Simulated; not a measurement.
# Charge state −2 of Ir_Mo in Na2MoO4 (Fd-3m)

Aim: the structure, spin and electronic states of Ir_Mo in Na2MoO4 (Fd-3m) with charge −2. The model is a cell of 56 host atoms with 1 Mo taken out and 1 Ir put in.

Program: an electronic-structure code. Level of theory: plane-wave PAW DFT, PBEsol; relaxation and single points of a defect supercell at fixed charge in a uniform background. Results are calculated unless marked as measured.

### Step 1. The structure

The cell holds 56 atoms: 16 Na, 7 Mo, 1 Ir and 32 O. Cell: a = 9.086 Å, b = 9.086 Å, c = 9.086 Å, α = 90.0°, β = 90.0°, γ = 90.0°. It derives from Na2MoO4 (space group Fd-3m). Nearest the centre at fractional (0.500, 0.500, 0.500): Ir20 at 0.00 Å, O30 at 1.77 Å, O39 at 1.77 Å, O36 at 1.77 Å, O49 at 1.77 Å, O26 at 3.74 Å, O27 at 3.74 Å, O25 at 3.74 Å. The cell carries charge −2.

The host's dielectric constants go in as inputs: 2.94 for the electrons alone, 6.43 with the ions, from a response run on this crystal (DFPT, PBEsol) at that run's own cell.

The cell's shortest repeat is 9.1 Å.

The run is spin-polarised, with the moment locked to 1 μB.

### Step 2. Geometry, PBEsol

Random displacements of about 0.05 Å break the site symmetry at the start, so that the relaxation can reach a distorted minimum if there is one. Forces are taken at one point at (¼, ¼, ¼). The cell holds 2 electrons more than the neutral one, with a uniform background that keeps it neutral on the whole. The electron count is odd, so at least one spin is unpaired; this run locks the moment at 1 μB.

Contents of qm2_M1.relax/input.yaml:

```yaml
crystal:
  lattice:
    - [9.08573038, 0.0, 0.0]
    - [0.0, 9.08573038, 0.0]
    - [0.0, 0.0, 9.08573038]
  atoms:
    - { symbol: Na, position: [0.125, 0.125, 0.125] }
    - { symbol: Na, position: [0.125, 0.625, 0.625] }
    - { symbol: Na, position: [0.625, 0.125, 0.625] }
    - { symbol: Na, position: [0.625, 0.625, 0.125] }
    - { symbol: Na, position: [0.125, 0.375, 0.375] }
    - { symbol: Na, position: [0.125, 0.875, 0.875] }
    - { symbol: Na, position: [0.625, 0.375, 0.875] }
    - { symbol: Na, position: [0.625, 0.875, 0.375] }
    - { symbol: Na, position: [0.375, 0.375, 0.125] }
    - { symbol: Na, position: [0.375, 0.875, 0.625] }
    - { symbol: Na, position: [0.875, 0.375, 0.625] }
    - { symbol: Na, position: [0.875, 0.875, 0.125] }
    - { symbol: Na, position: [0.375, 0.125, 0.375] }
    - { symbol: Na, position: [0.375, 0.625, 0.875] }
    - { symbol: Na, position: [0.875, 0.125, 0.875] }
    - { symbol: Na, position: [0.875, 0.625, 0.375] }
    - { symbol: Mo, position: [0.0, 0.0, 0.5] }
    - { symbol: Mo, position: [0.0, 0.5, 0.0] }
    - { symbol: Mo, position: [0.5, 0.0, 0.0] }
    - { symbol: Mo, position: [0.5, 0.5, 0.5] }
    - { symbol: Mo, position: [0.25, 0.25, 0.75] }
    - { symbol: Mo, position: [0.25, 0.75, 0.25] }
    - { symbol: Mo, position: [0.75, 0.25, 0.25] }
    - { symbol: Mo, position: [0.75, 0.75, 0.75] }
    - { symbol: O, position: [0.36275759, 0.36275759, 0.86275759] }
    - { symbol: O, position: [0.36275759, 0.86275759, 0.36275759] }
    - { symbol: O, position: [0.86275759, 0.36275759, 0.36275759] }
    - { symbol: O, position: [0.86275759, 0.86275759, 0.86275759] }
    - { symbol: O, position: [0.38724241, 0.11275759, 0.11275759] }
    - { symbol: O, position: [0.38724241, 0.61275759, 0.61275759] }
    - { symbol: O, position: [0.88724241, 0.11275759, 0.61275759] }
    - { symbol: O, position: [0.88724241, 0.61275759, 0.11275759] }
    - { symbol: O, position: [0.11275759, 0.11275759, 0.38724241] }
    - { symbol: O, position: [0.11275759, 0.61275759, 0.88724241] }
    - { symbol: O, position: [0.61275759, 0.11275759, 0.88724241] }
    - { symbol: O, position: [0.61275759, 0.61275759, 0.38724241] }
    - { symbol: O, position: [0.11275759, 0.38724241, 0.11275759] }
    - { symbol: O, position: [0.11275759, 0.88724241, 0.61275759] }
    - { symbol: O, position: [0.61275759, 0.38724241, 0.61275759] }
    - { symbol: O, position: [0.61275759, 0.88724241, 0.11275759] }
    - { symbol: O, position: [0.13724241, 0.13724241, 0.86275759] }
    - { symbol: O, position: [0.13724241, 0.63724241, 0.36275759] }
    - { symbol: O, position: [0.63724241, 0.13724241, 0.36275759] }
    - { symbol: O, position: [0.63724241, 0.63724241, 0.86275759] }
    - { symbol: O, position: [0.13724241, 0.36275759, 0.63724241] }
    - { symbol: O, position: [0.13724241, 0.86275759, 0.13724241] }
    - { symbol: O, position: [0.63724241, 0.36275759, 0.13724241] }
    - { symbol: O, position: [0.63724241, 0.86275759, 0.63724241] }
    - { symbol: O, position: [0.38724241, 0.38724241, 0.38724241] }
    - { symbol: O, position: [0.38724241, 0.88724241, 0.88724241] }
    - { symbol: O, position: [0.88724241, 0.38724241, 0.88724241] }
    - { symbol: O, position: [0.88724241, 0.88724241, 0.38724241] }
    - { symbol: O, position: [0.36275759, 0.13724241, 0.63724241] }
    - { symbol: O, position: [0.36275759, 0.63724241, 0.13724241] }
    - { symbol: O, position: [0.86275759, 0.13724241, 0.13724241] }
    - { symbol: O, position: [0.86275759, 0.63724241, 0.63724241] }
  supercell: [1, 1, 1]
  defects: [{ substitution: { at: 19, symbol: Ir } }]
total_charge: -2
basis:
  ecutwfc: 420
  xc_grid: 2
hamiltonian:
  xc: pbesol
kpoints:
  mp_grid: { grid: [1, 1, 1], shift: [0.25, 0.25, 0.25] }
magnetization:
  spin_polarized: true
  initial_magnetization: 1
  spin_locking: { lock_magnetization: hard }
scf:
  occupations: { method: fixed }
  max_iter: 80
output:
  forces: true
  charged_corrections: { epsilon: 2.94, static_epsilon: 6.43 }
relax:
  f_tol: 0.02
  max_steps: 80
  random_displacement: { amplitude: 0.05, seed: 1592 }
checkpoint:
  write: "../qm2_M1.relax.run"
  compress: false
  write_wavefunctions: true
  write_every: 100000
```

Run with:

```sh
dft run input.yaml --threads 4 --pin off --max-ram 7536MiB --backend cpu --events-out ev --progress --plain --runs-dir out
```

Numbers of over 12 decimals in the logs are rounded to 6 here.

The log of the run:

```text
[... repeated set-up lines and file paths are left out, and long positions are rounded to six places ...]
Engine: dft, aarch64-unknown-linux-gnu
Pseudopotentials: kind: paw
Pseudopotential: Na, paw, valence charge 9, recommended cutoff 420 eV (normal), Na.paw
Pseudopotential: Mo, paw, valence charge 14, recommended cutoff 420 eV (normal), Mo.paw
Pseudopotential: Ir, paw, valence charge 17, recommended cutoff 420 eV (normal), Ir.paw
Pseudopotential: O, paw, valence charge 6, recommended cutoff 420 eV (normal), O.paw
Functional definition: PBEsol
  exchange = pbesol_x
  correlation = pbesol_c
Crystal: 56 atoms, lattice volume = 750.032 Å³
Basis set: ecut = 420 eV, 14771 PW (Γ), exchange–correlation on 128×128×128 points (8 copies of the dense FFT grid, shifted against one another)
Bands: 283, of which v1, the nominal top of the filled ones, is band 227 counted from 1 (226 counted from 0)
Symmetry: 1 space group operations
k-points: 1
Non-local potential: Na, projectors of the file, l = 0: 3, l = 1: 2, l = 2: 1
Non-local potential: Mo, projectors of the file, l = 0: 3, l = 1: 2, l = 2: 2, l = 3: 1
Non-local potential: Ir, projectors of the file, l = 0: 3, l = 1: 2, l = 2: 2, l = 3: 1
Non-local potential: O, projectors of the file, l = 0: 2, l = 1: 2, l = 2: 1
PAW form: soft (Blöchl's): semilocal exchange-correlation on the pseudo side does not see the compensation charge
PAW frozen core: Na, regenerated for the run's functional, and the local potential with it (the file was generated under x = pbe(κ = 0.804, μ = 0.219515), c = pbe(β = 0.066725))
PAW frozen core: Mo, regenerated for the run's functional, and the local potential with it (the file was generated under x = pbe(κ = 0.804, μ = 0.219515), c = pbe(β = 0.066725))
PAW frozen core: Ir, regenerated for the run's functional, and the local potential with it (the file was generated under x = pbe(κ = 0.804, μ = 0.219515), c = pbe(β = 0.066725))
PAW frozen core: O, regenerated for the run's functional, and the local potential with it (the file was generated under x = pbe(κ = 0.804, μ = 0.219515), c = pbe(β = 0.066725))
PAW one-centre angular grid: Na, 110 points (default); XC on 64 Gauss nodes
PAW one-centre angular grid: Mo, 590 points (default); XC on 64 Gauss nodes
PAW one-centre angular grid: Ir, 590 points (default); XC on 64 Gauss nodes
PAW one-centre angular grid: O, 110 points (default); XC on 64 Gauss nodes
Initial density: superposition of atomic densities (chi_scale 0.1, normalization cell, long waves kept (reshape's long-wave potential 0.19 eV rms))
Starting moments: Σ|m| = 1 μB on 56 of 56 sites
Initial wavefunctions: pseudopotential atomic-orbital guess
Functional: x = pbesol(κ = 0.804, μ = 0.123457), c = pbesol(β = 0.046)
SCF iter   1: F=—  HF=-87700.851731 eV  |F-HF|=—  |Δ(HF+E_count)|=         —  Δρ=6.09e-2 (↑5.78e-2 ↓6.09e-2)  dr2=2.41e2  dr2_m=8.82e-2  M=1.000 μB ∫|m|=1.011 μB  β_m=0.30  ethr=3.10e-3  ⟨swp⟩=5.0  Hψ=1488  notcnv=0  defer=104
preconditioner: auto → Resta (q_TF=auto, 2.508 Å⁻¹)  ε∞=4.0  [insulator: Δε(μ)=0.058 eV  Ē_g=12.671 eV  n_scr=202 (ndim 8)  ℏωp=21.9 eV  f_vac=0.000  ε∞_Penn≈4.0]
spin=Collinear: Resta preconditioning applied to the charge; magnetization (m = ρ↑ − ρ↓) channel mixes plain (no charge-response kernel on spin).
SCF iter   2: F=—  HF=-87664.525486 eV  |F-HF|=—  |Δ(HF+E_count)|=    3.63e1  Δρ=3.30e-2 (↑3.30e-2 ↓3.20e-2)  dr2=4.78e1  dr2_m=2.28e-1  M=1.000 μB ∫|m|=1.033 μB  β_m=0.35  ethr=3.10e-3  ⟨swp⟩=3.0  Hψ=1054  notcnv=0  defer=108
SCF iter   3: F=—  HF=-87655.888050 eV  |F-HF|=—  |Δ(HF+E_count)|=    8.64e0  Δρ=2.96e-2 (↑2.48e-2 ↓2.96e-2)  dr2=5.39e1  dr2_m=2.77e-1  M=1.000 μB ∫|m|=1.603 μB  β_m=0.34  ethr=3.10e-3  ⟨swp⟩=3.0  Hψ=1037  notcnv=0  defer=100
SCF iter   4: F=—  HF=-87654.700305 eV  |F-HF|=—  |Δ(HF+E_count)|=    1.19e0  Δρ=1.64e-2 (↑1.51e-2 ↓1.64e-2)  dr2=1.22e1  dr2_m=5.61e-2  M=1.000 μB ∫|m|=1.038 μB  β_m=0.36  ethr=3.10e-3  ⟨swp⟩=2.0  Hψ=983  notcnv=0  defer=102
SCF iter   5: F=—  HF=-87652.900966 eV  |F-HF|=—  |Δ(HF+E_count)|=    1.80e0  Δρ=1.08e-2 (↑9.46e-3 ↓1.08e-2)  dr2=5.87e0  dr2_m=5.06e-2  M=1.000 μB ∫|m|=1.053 μB  β_m=0.46  ethr=2.69e-3  ⟨swp⟩=2.0  Hψ=627  notcnv=0  defer=102
SCF iter   6: F=—  HF=-87652.292873 eV  |F-HF|=—  |Δ(HF+E_count)|=   6.08e-1  Δρ=1.38e-2 (↑1.38e-2 ↓6.62e-3)  dr2=5.20e0  dr2_m=2.96e-1  M=1.000 μB ∫|m|=1.109 μB  β_m=0.41  ethr=1.30e-3  ⟨swp⟩=3.0  Hψ=682  notcnv=0  defer=107
SCF iter   7: F=—  HF=-87651.824981 eV  |F-HF|=—  |Δ(HF+E_count)|=   4.68e-1  Δρ=8.20e-3 (↑8.20e-3 ↓4.23e-3)  dr2=1.88e0  dr2_m=1.13e-1  M=1.000 μB ∫|m|=1.102 μB  β_m=0.39  ethr=1.15e-3  ⟨swp⟩=2.0  Hψ=634  notcnv=0  defer=103
SCF iter   8: F=—  HF=-87651.781405 eV  |F-HF|=—  |Δ(HF+E_count)|=   4.36e-2  Δρ=1.07e-2 (↑1.07e-2 ↓2.99e-3)  dr2=1.41e0  dr2_m=2.42e-1  M=1.000 μB ∫|m|=1.127 μB  β_m=0.38  ethr=4.14e-4  ⟨swp⟩=3.0  Hψ=627  notcnv=0  defer=109
SCF iter   9: F=—  HF=-87651.742520 eV  |F-HF|=—  |Δ(HF+E_count)|=   3.89e-2  Δρ=4.93e-3 (↑4.93e-3 ↓1.98e-3)  dr2=6.05e-1  dr2_m=4.06e-2  M=1.000 μB ∫|m|=1.085 μB  β_m=0.37  ethr=3.10e-4  ⟨swp⟩=2.5  Hψ=487  notcnv=0  defer=108
SCF iter  10: F=—  HF=-87651.787110 eV  |F-HF|=—  |Δ(HF+E_count)|=   4.46e-2  Δρ=1.03e-2 (↑1.03e-2 ↓1.37e-3)  dr2=1.50e0  dr2_m=1.99e-1  M=1.000 μB ∫|m|=1.138 μB  β_m=0.45  ethr=1.33e-4  ⟨swp⟩=2.0  Hψ=610  notcnv=0  defer=109  recentre
SCF iter  11: F=—  HF=-87651.738561 eV  |F-HF|=—  |Δ(HF+E_count)|=   4.85e-2  Δρ=3.32e-3 (↑3.32e-3 ↓1.44e-3)  dr2=2.05e-1  dr2_m=2.09e-2  M=1.000 μB ∫|m|=1.079 μB  β_m=0.36  ethr=1.33e-4  ⟨swp⟩=2.5  Hψ=643  notcnv=0  defer=108
SCF iter  12: F=—  HF=-87651.737776 eV  |F-HF|=—  |Δ(HF+E_count)|=   7.85e-4  Δρ=4.62e-3 (↑4.62e-3 ↓5.50e-4)  dr2=2.97e-1  dr2_m=4.09e-2  M=1.000 μB ∫|m|=1.101 μB  β_m=0.42  ethr=4.53e-5  ⟨swp⟩=2.5  Hψ=654  notcnv=0  defer=109
SCF iter  13: F=—  HF=-87651.736176 eV  |F-HF|=—  |Δ(HF+E_count)|=   1.60e-3  Δρ=4.84e-3 (↑4.84e-3 ↓2.90e-4)  dr2=3.88e-1  dr2_m=3.91e-2  M=1.000 μB ∫|m|=1.098 μB  β_m=0.43  ethr=4.53e-5  ⟨swp⟩=2.0  Hψ=479  notcnv=0  defer=106
SCF iter  14: F=—  HF=-87651.733428 eV  |F-HF|=—  |Δ(HF+E_count)|=   2.75e-3  Δρ=1.78e-3 (↑1.78e-3 ↓3.32e-4)  dr2=5.29e-2  dr2_m=5.36e-3  M=1.000 μB ∫|m|=1.090 μB  β_m=0.38  ethr=4.53e-5  ⟨swp⟩=1.5  Hψ=607  notcnv=0  defer=98
SCF iter  15: F=—  HF=-87651.732151 eV  |F-HF|=—  |Δ(HF+E_count)|=   1.28e-3  Δρ=1.12e-3 (↑1.12e-3 ↓1.90e-4)  dr2=1.98e-2  dr2_m=2.18e-3  M=1.000 μB ∫|m|=1.095 μB  β_m=0.42  ethr=1.17e-5  ⟨swp⟩=1.0  Hψ=481  notcnv=0  defer=97
[...]
relax step  11: F+E_penalty+E_count = -87653.39881255 eV  Δ(F+E_penalty+E_count) = -4.000e-3 eV  max|allowed force component| = 1.229e-1 eV/Å  Δτ_max = 0.0299 Å  (9 SCF iters, dr2 threshold 4.82e-6 eV, accepted)
relax step  12: F+E_penalty+E_count = -87653.40013091 eV  Δ(F+E_penalty+E_count) = -1.318e-3 eV  max|allowed force component| = 8.326e-2 eV/Å  Δτ_max = 0.0564 Å  (10 SCF iters, dr2 threshold 2.81e-6 eV, accepted)
relax step  13: F+E_penalty+E_count = -87653.40223590 eV  Δ(F+E_penalty+E_count) = -2.105e-3 eV  max|allowed force component| = 3.080e-2 eV/Å  Δτ_max = 0.0349 Å  (9 SCF iters, dr2 threshold 3.18e-6 eV, accepted)
SCF iter   1: F=—  HF=-87653.400883 eV  |F-HF|=—  |Δ(HF+E_count)|=         —  Δρ=2.57e-4 (↑2.30e-4 ↓2.57e-4)  dr2=1.01e-3  dr2_m=3.45e-5  M=1.000 μB ∫|m|=1.071 μB  β_m=0.30  ethr=1.85e-6  ⟨swp⟩=5.0  Hψ=1037  notcnv=0  defer=109
SCF iter   2: F=—  HF=-87653.400763 eV  |F-HF|=—  |Δ(HF+E_count)|=   1.20e-4  Δρ=1.60e-4 (↑1.52e-4 ↓1.60e-4)  dr2=3.02e-4  dr2_m=9.90e-6  M=1.000 μB ∫|m|=1.071 μB  β_m=0.41  ethr=2.22e-7  ⟨swp⟩=2.0  Hψ=618  notcnv=0  defer=84
SCF iter   3: F=—  HF=-87653.400709 eV  |F-HF|=—  |Δ(HF+E_count)|=   5.38e-5  Δρ=9.53e-5 (↑9.53e-5 ↓9.12e-5)  dr2=1.70e-4  dr2_m=6.68e-6  M=1.000 μB ∫|m|=1.071 μB  β_m=0.51  ethr=6.66e-8  ⟨swp⟩=2.0  Hψ=782  notcnv=0  defer=84
SCF iter   4: F=—  HF=-87653.400691 eV  |F-HF|=—  |Δ(HF+E_count)|=   1.81e-5  Δρ=6.06e-5 (↑6.06e-5 ↓4.02e-5)  dr2=1.40e-4  dr2_m=2.76e-6  M=1.000 μB ∫|m|=1.071 μB  β_m=0.41  ethr=3.74e-8  ⟨swp⟩=2.0  Hψ=885  notcnv=0  defer=84
SCF iter   5: F=—  HF=-87653.400676 eV  |F-HF|=—  |Δ(HF+E_count)|=   1.53e-5  Δρ=1.23e-5 (↑1.23e-5 ↓1.07e-5)  dr2=3.04e-6  dr2_m=4.57e-8  M=1.000 μB ∫|m|=1.071 μB  β_m=0.50  ethr=3.09e-8  ⟨swp⟩=2.0  Hψ=608  notcnv=0  defer=84
SCF iter   6: F=—  HF=-87653.402496 eV  |F-HF|=—  |Δ(HF+E_count)|=   1.82e-3  Δρ=7.60e-6 (↑6.15e-6 ↓7.60e-6)  dr2=1.27e-6  dr2_m=4.00e-8  M=1.000 μB ∫|m|=1.071 μB  β_m=0.50  ethr=6.71e-10  ⟨swp⟩=2.0  Hψ=887  notcnv=0  defer=84
SCF iter   7: F=—  HF=-87653.402496 eV  |F-HF|=—  |Δ(HF+E_count)|=   1.15e-8  Δρ=2.91e-6 (↑2.82e-6 ↓2.91e-6)  dr2=1.37e-7  dr2_m=1.03e-8  M=1.000 μB ∫|m|=1.071 μB  β_m=0.61  ethr=2.81e-10  ⟨swp⟩=2.0  Hψ=686  notcnv=0  defer=84
iter 8 did not close the SCF: its close was put off for a magnetic moment that had not settled (scf_convergence_deferred on its scf_iter line)
SCF iter   8: F=-87653.402496 eV  HF=-87653.402496 eV  |F-HF|=3.04e-8  |Δ(HF+E_count)|=   5.97e-8  Δρ=1.65e-6 (↑1.32e-6 ↓1.65e-6)  dr2=5.71e-8  dr2_m=2.47e-9  M=1.000 μB ∫|m|=1.071 μB  β_m=0.59  ethr=2.21e-11  ⟨swp⟩=3.0  Hψ=1456  notcnv=0
SCF iter   9: F=-87653.402496 eV  HF=-87653.402496 eV  |F-HF|=7.32e-9  |Δ(HF+E_count)|=   4.71e-9  Δρ=7.02e-7 (↑7.02e-7 ↓6.10e-7)  dr2=1.20e-8  dr2_m=2.48e-10  M=1.000 μB ∫|m|=1.071 μB  ethr=1.26e-11  ⟨swp⟩=1.0  Hψ=1359  notcnv=0
SCF 14 converged in 9 iterations: F = -87653.402496 eV  dr2 = 1.20e-8
relax step  14: F+E_penalty+E_count = -87653.40249636 eV  Δ(F+E_penalty+E_count) = -2.605e-4 eV  max|allowed force component| = 1.848e-2 eV/Å  Δτ_max = 0.0051 Å  (9 SCF iters, accepted)
NSCF: frozen V_eff on 1 k-points
the band table was solved once a step of the walk had ended and its energy, with any forces and stress, was formed, with the checks that follow a solve (2187 applications of the Hamiltonian). They found nothing against the state; [...]
SCF converged after 9 iterations
Stability checked in part: among states of this total moment the steps that led to this state did not find it unstable. No probe was made; neither looks for a lower state of another moment (fixed_total_moment; see scf.lower_state_search)
Magnetization: 1.0000 μB (227.0000 up, 226.0000 down)
Absolute magnetization: 1.0749 μB (∫|ρ↑−ρ↓|, with the PAW one-centre terms)
Spin contamination: 0.0075 ħ² per cell (⟨S²⟩ above its minimum at these occupations)
Per-site moments (μB) at R_I (Å): [(6.970216992769244e-8, 0.975590), (0.00233177, 0.889018), (-0.000216508, 0.949546), [... 53 left out ...]
Free energy (F): -87653.402496 eV
Harris-Foulkes:  -87653.402496 eV  (|F-HF|=7.32e-9)
Internal energy: -87653.402496 eV  (E = F + TS)
E sigma→0 (E₀):  -87653.402496 eV
Fermi energy:    8.347822 (↑ 8.347822, ↓ 8.171013) eV
--- Per-component energies (eV) ---
  E_band       = -5633.761434
  E_kinetic    = 11226.244363
  E_local      = -42403.287019  (includes V_loc(G=0)·N_el)
  E_nonlocal   = 4485.937261
  E_hartree    = 14871.178530
  E_xc         = -4488.786890
  E_vxc        = -5682.758434  (∫ρ·V_xc dr)
  E_paw        = -40015.994339  (= ΣΔE_a)
  E_vpaw       = -3002.333347  (= ΣTr[D̂ρ^β])
  E_aug_tail   = 0.079407  (compensation charges beyond the density's cutoff)
  E_ewald      = -31332.508503
  E_core_change = 3.734693  (= ΣΔE_core)
  E_smearing   = -0.000000  (= −TS)
  E_closure    = -0.000000  (closes the sum)
  E_deformation_potential = -27.965413  (in the stress; not in F)
  Σ components = -87653.402496   (vs F -87653.402496, Δ=0.00e0)
--- Forces (eV/Å), atoms counted from 1 ---
  atom   1  Na     0.00088672     0.00173197     0.00077845
  atom   2  Na    -0.00166589    -0.00060371    -0.00026116
  [... 17 atoms left out ...]
  atom  20  Ir    -0.01848054     0.00195854     0.00154732
  [... 4 atoms left out ...]
  atom  25  O      0.00071490     0.00301028     0.00023507
  atom  26  O      0.00141326     0.00491547     0.00322289
  atom  27  O      0.00060644     0.00075307     0.00196254
  [... 2 atoms left out ...]
  atom  30  O      0.00326908    -0.00282700    -0.00176353
  [... 5 atoms left out ...]
  atom  36  O      0.00666165     0.00075415     0.00248123
  [... 2 atoms left out ...]
  atom  39  O      0.00730533     0.00170703     0.00175405
  [... 8 atoms left out ...]
  atom  48  O     -0.00188350     0.00042585    -0.00029629
  atom  49  O      0.00539901     0.00022111     0.00153263
  [... 6 atoms left out ...]
  atom  56  O     -0.00386029     0.00329739     0.00248543
  max |Σ_I F_I| component: 1.29e-4 eV/Å
--- Charged-cell corrections in eV (Makov–Payne, q = -2.000 e, ε = 6.430) ---
  F (periodic)     = -87653.402496  (uncorrected; the corrections below are reported, never added to it)
  E_corr1          = +1.398672  (monopole, q²α_M/2εL)
  F Makov-Payne    = -87652.003824  (F + E_corr1; no measured alignment; for a localised charge, not one spread in a band: unchecked)
  no potential alignment in this run, which stands beside a crystal: run the host's input off dft write-host-input, and read the two finished runs by dft place-levels (neither reads a slab, a wire or a sheet, whose cell leaves a vacuum)
--- Band table (eV) ---
  k-point 0 ↑: bands = ["-85.2871", "-56.1595", "-56.1447", "-56.1440", [... 275 left out ...] "14.5080", "14.5631", "14.6192", "14.6721"]
  k-point 0 ↓: bands = ["-85.0422", "-56.1605", "-56.1271", "-56.1266", [... 275 left out ...] "14.5268", "14.5703", "14.6268", "14.6783"]
--- Relaxed structure (14 steps of the walk, 14 accepted, 0 SCFs on fresh bases) ---
  F+E_penalty+E_count = -87653.40249636 eV   max|allowed force component| = 1.848e-2 eV/Å
  atoms:
    - { symbol: Na, position: [0.125949, 0.126212, 0.126050] }
    - { symbol: Na, position: [0.121172, 0.622389, 0.622175] }
    [... 17 atoms left out ...]
    - { symbol: Ir, position: [0.499454, 0.500882, 0.500635] }
    [... 4 atoms left out ...]
    - { symbol: O, position: [0.360540, 0.359571, 0.867925] }
    - { symbol: O, position: [0.360569, 0.868024, 0.359376] }
    - { symbol: O, position: [0.869576, 0.355946, 0.355650] }
    [... 2 atoms left out ...]
    - { symbol: O, position: [0.357675, 0.609540, 0.609208] }
    [... 5 atoms left out ...]
    - { symbol: O, position: [0.640945, 0.608958, 0.390570] }
    [... 2 atoms left out ...]
    - { symbol: O, position: [0.640944, 0.390686, 0.608575] }
    [... 8 atoms left out ...]
    - { symbol: O, position: [0.638440, 0.867936, 0.640246] }
    - { symbol: O, position: [0.357669, 0.391711, 0.391610] }
    [... 6 atoms left out ...]
    - { symbol: O, position: [0.869276, 0.643918, 0.643808] }
```

It took 6.8 min on 4 threads of Arm Neoverse V1, shared host; peak memory 2.6 GiB; 27 min of CPU time.

[end of part 1 of 2]

[Logs are printed without paths, hosts, clocks, repeated set-up lines and the standing remarks that a program may print on its own settings, such as how far it seeks lower states.]

[Hosts, paths, dates, database ids (printed as entryN), source tags and the programs' standing remarks are cut or masked in the printed files.]

[A defect's name tells the site on which it was built; relaxed atoms can leave that site.]

[For some hosts the program warned that the k-mesh of the response run may be too coarse for force constants and the static dielectric constant; such warnings are not shown here.]
